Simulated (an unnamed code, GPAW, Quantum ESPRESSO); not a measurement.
# Monolayer Ta2CS2: surface electronic structure, part 8 of 8

Wanted: the bands by layer, the work function or ionisation potential, and valence spectra of monolayer Ta2CS2. Spin–orbit coupling is left out of the bands unless a step names it.

unnamed code, Quantum ESPRESSO 7.5 and GPAW 26.7.0; DFT, LDA, plane-wave PAW, default files, scalar-relativistic (the session's first sound run).

So far, work function, upper face (eV): step 3 (relaxing the atoms, LDA) 5.67; step 4 (bands by layer, LDA) 5.67; step 6 (Quantum ESPRESSO: planar potential) 5.68; step 9 (the same cell in GPAW, LDA, GPAW) 5.68; step 10 (GPAW with atomic orbitals, LDA, GPAW) 5.71.

## Step 11: Other settings: basis.xc_grid = 2 and scf.lower_state_search = "off"

This step: DFT, LDA, plane-wave PAW, default files, scalar-relativistic; changed: basis.xc_grid = 2, scf.lower_state_search = "off" (unnamed code).

Some settings are changed to see whether the read-outs move.

File input.yaml:

```yaml
crystal:
  lattice:
    - [3.2878428234, 3.0e-10, 0.0]
    - [-1.6439214119, 2.8473554085, 0.0]
    - [0.0, 0.0, 20.5718198144]
  atoms:
    - { symbol: S, position: [0.3333333333, 0.6666666667, 0.6325803877] }
    - { symbol: Ta, position: [0.0, 0.0, 0.5558094021] }
    - { symbol: C, position: [0.6666666667, 0.3333333333, 0.5] }
    - { symbol: Ta, position: [0.3333333333, 0.6666666667, 0.4441905979] }
    - { symbol: S, position: [0.0, 0.0, 0.3674196123] }
kpoints:
  mp_grid: { grid: [12, 12, 1] }
scf:
  occupations: { method: fermi_dirac, width: 0.05 }
  n_extra_bands: 8
  lower_state_search: "off"
hamiltonian:
  xc: lda
  pseudopotentials: { kind: paw }
output:
  forces: true
  write_potential: true
  volumetric_format: []
  dos:
    projected: true
    de: 0.05
    e_range: [-30, 12]
    method: { smearing: { sigma: 0.15, scheme: gaussian } }
basis:
  xc_grid: 2
```

The run is started by

```bash
dft run input.yaml --threads 4 --pin off --max-ram 12288MiB --backend cpu --events-out ev --progress --plain --runs-dir out
```

Numbers of over 12 decimals in the logs are rounded to 6 here.

Log:

```text
[...]
Crystal: 5 atoms, lattice volume = 192.586 Å³
Basis set: ecut = 420 eV, 3837 PW (Γ), exchange–correlation on 48×48×288 points (8 copies of the dense FFT grid, shifted against one another)
Bands: 29, of which v1, the nominal top of the filled ones, is band 21 counted from 1 (20 counted from 0)
Symmetry: 12 space group operations
[...]
k-points: 19 of 144
[...]
SCF iter   1: F=—  HF=-21352.236169 eV  |F-HF|=—  |Δ(HF+E_count)|=         —  Δρ=6.90e-3  dr2=4.23e-1  ethr=1.77e-3  ⟨swp⟩=8.7  Hψ=3325  notcnv=0  defer=13
[...]
SCF iter   6: F=-21352.182212 eV  HF=-21352.182212 eV  |F-HF|=2.03e-7  |Δ(HF+E_count)|=   1.27e-6  Δρ=7.59e-6  dr2=7.96e-8  ethr=2.38e-10  ⟨swp⟩=20.5  Hψ=5870  notcnv=0
SCF 1 converged in 6 iterations: F = -21352.182212 eV  dr2 = 7.96e-8
[...]
WARN: The input density's exchange-correlation potential varies sharply where the density is thin. Do not read a vacuum level from v_tot or v_xc, or from such a field of the output density. On a cell that repeats whose density bears no net charge and no dipole along the vacuum's axis use v_es (v_loc + v_h of the components); under efield.dipole_correction with no amplitude use v_es + v_field, which holds any external [...]
SCF converged after 6 iterations
Free energy (F): -21352.182212 eV
[...]
Internal energy: -21352.165929 eV  (E = F + TS)
E sigma→0 (E₀):  -21352.174071 eV
Entropy (-TS):   -0.016283 eV (-3.257 meV/atom)
Fermi energy:    1.879270 eV
[...]
--- Forces (eV/Å), atoms counted from 1 ---
  atom   1  S      0.00000000    -0.00000000     0.12898399
  atom   2  Ta     0.00000000    -0.00000000     0.09567075
  atom   3  C      0.00000000    -0.00000000     0.00000000
  atom   4  Ta    -0.00000000     0.00000000    -0.09567075
  atom   5  S     -0.00000000     0.00000000    -0.12898399
  max |Σ_I F_I| component: 1.50e-17 eV/Å
--- Band table (eV; the first three rows and the last of 19) ---
  k-point 0: bands = [... 17 lower, -0.0378, 0.9661, 0.9661, 1.6201, 1.6201, 2.0074, 3.7742, 3.7742, ... 4 higher]
  k-point 1: bands = [... 17 lower, 0.1059, 0.4096, 0.5380, 1.3674, 1.9811, 2.4061, 3.7580, 3.9427, ... 4 higher]
  k-point 2: bands = [... 17 lower, -0.4734, 0.1594, 0.2248, 0.8118, 2.3199, 2.8735, 3.8334, 4.5062, ... 4 higher]
  k-point 18: bands = [... 17 lower, -1.7868, -1.5045, -1.5045, 2.6180, 2.6180, 2.8422, 4.9706, 4.9706, ... 4 higher]
```

The job ended after 2.4 s (4 threads of Arm Neoverse V2, shared host; peak memory 0.52 GiB).

This step gave:

```
free energy                                    : -21352.1822 eV
Fermi energy                                   : 1.879 eV
share of occupied states in no projected shell : 0.009 of the occupied states in the window
DOS at the Fermi level                         : 1.829 states/eV/cell
work function, upper face                      : 5.673 eV
work function, lower face                      : 5.673 eV
```

The DOS has structure finer than the step of the table below, so its rows give means over 1 eV, whole bins alone (the curve runs from -16.4 to 4.12 eV). Peaks (eV: height): total -4.8: 7.32, -2.5: 4.94, 2.5: 4.73, 3.2: 6.76; S 3p -5.6: 1.37, -4.9: 2.30, -2.5: 3.15, 3.2: 1.30; Ta 5d -5.7: 1.14, -4.8: 2.81, 2.5: 3.52, 3.2: 4.81; C 2p -6.3: 0.769, -5.7: 0.877, -4.8: 2.20, 2.4: 0.486; S 3s -12.6: 3.14, -11.7: 0.651.

* holds the states left over by the projection beside any projected weight of its own. DOS against E, zero at the Fermi level; means over each step; 7 of 8 lines; values in states/eV/cell:

```csv
E (eV),total,S 3p,Ta 5d,C 2p,S 3s,C 2s,Ta 6s
-15,0.0259,3.7e-4,1.2e-5,2.5e-5,0.0111,0.00227,0.0121
-14,0.679,0.0150,0.0104,0.00696,0.384,0.0352,0.220
-13,2.70,0.0611,0.370,0.0163,1.94,0.0476,0.237
-12,1.61,0.0137,0.316,0.00523,0.637,0.494,0.105
-11,0.984,0.00556,0.237,0.00280,0.114,0.544,0.0476
-10,0,0,0,0,0,0,0
-9,0,0,0,0,0,0,0
-8,0.0454,0.00842,0.0157,0.0125,7.9e-4,9.6e-5,0.00729
-7,1.12,0.179,0.392,0.339,0.0504,0.00834,0.137
-6,2.11,0.529,0.674,0.608,0.0820,0.0120,0.169
-5,4.44,1.42,1.61,1.17,0.0379,0.0146,0.0705
-4,3.33,1.47,1.17,0.508,0.0669,0.0178,0.0223
-3,3.90,2.32,1.11,0.229,0.0934,0.0333,0.0376
-2,3.11,1.92,0.761,0.247,0.0647,0.0281,0.0270
-1,1.45,0.589,0.675,0.134,0.00788,0.00570,0.00860
0,1.27,0.419,0.706,0.107,0.00289,0.00272,0.00558
1,1.25,0.254,0.876,0.0757,0.00273,0.00253,0.00774
2,3.30,0.280,2.50,0.308,0.0303,0.00601,0.0585
3,4.60,0.803,3.29,0.232,0.0473,0.00354,0.0808
```

The work function move by 0.00 eV at most against the base run, and the converged energy is the same to the last digits.

## Step 12: Cross-check between programs

Same cell, functional and SCF mesh; potentials, basis and cutoffs are each program's own. Levels count from each run's own zero. The LCAO run uses a double-zeta polarised basis, which isn't converged: its levels can miss those of plane waves by tenths of an eV or more, filled ones included.

```csv
quantity,unnamed code,QE,GPAW,GPAW LCAO
"work function, upper face (eV)",5.67,5.68,5.68,5.71
level at K (eV),-3.38,-3.39,-3.37,-3.41
level at K (eV),0.74,0.74,0.74,0.74
level at K (eV),0.96,0.96,0.96,0.98
level at K (eV),3.09,3.10,3.08,3.09
level at Γ (eV),-0.91,-0.91,-0.91,-0.97
level at Γ (eV),-0.26,-0.26,-0.26,-0.22
level at Γ (eV),0.13,0.13,0.13,0.10
level at Γ (eV),1.90,1.90,1.89,1.93
level at M (eV),-2.08,-2.08,-2.07,-2.09
level at M (eV),-1.62,-1.62,-1.62,-1.63
level at M (eV),1.86,1.86,1.86,1.99
level at M (eV),2.22,2.23,2.21,2.18
```

## Step 13: What came out

- work function: 5.67 eV

In words: The Fermi level of monolayer Ta2CS2 lies 5.67 eV below the vacuum. At 21.2 eV the valence spectrum has its highest listed peaks within 10.8 eV at 0.6 eV (Ta 5d), 1.2 eV (Ta 5d), 2.5 eV (Ta 5d), 4.8 eV (Ta 5d) and 5.5 eV (Ta 5d). At 1486.7 eV the valence spectrum has its highest listed peaks within 13 eV at 2.5 eV (Ta 5d), 3.5 eV (Ta 5d), 4.8 eV (Ta 5d), 5.5 eV (Ta 5d) and 12.7 eV (S 3s). The shell named is the one with most of the intensity, cross sections included, not always the one with most states there. The plane-wave programs agree on the work function, upper face to 0.01 eV. Over the 12 levels in this table, those of QE differ from the unnamed code's by 0.004 eV on average and 0.009 eV at most, matching each to the nearest level within 0.3 eV. Over the 12 levels in this table, those of GPAW differ from the unnamed code's by 0.005 eV on average and 0.012 eV at most, matching each to the nearest level within 0.3 eV. Over the 12 levels in this table, those of GPAW LCAO differ from the unnamed code's by 0.034 eV on average and 0.129 eV at most, matching each to the nearest level within 0.3 eV. The run has no spin polarisation and ends without a clear gap; magnetic or distorted states weren't searched for. The structure comes from a computed Materials Project entry, not from a measurement. The in-plane lattice is the parent's, not this functional's own. Small or evenly spaced maxima in the DOS and spectra can be ripples of the k-mesh. Spin–orbit coupling is left out, which matters for the heavy atoms here.

[Logs are printed without paths, hosts, clocks, repeated set-up lines and the standing remarks that a program may print on its own settings, such as how far it seeks lower states.]

[Hosts, paths, dates, database ids (printed as entryN), source tags and the programs' standing remarks are cut or masked in the printed files.]

[Maps of the electrostatic potential energy from the unnamed code leave out the sawtooth potential of an applied field or a dipole correction, so their vacuum need not be flat; work functions include it.]
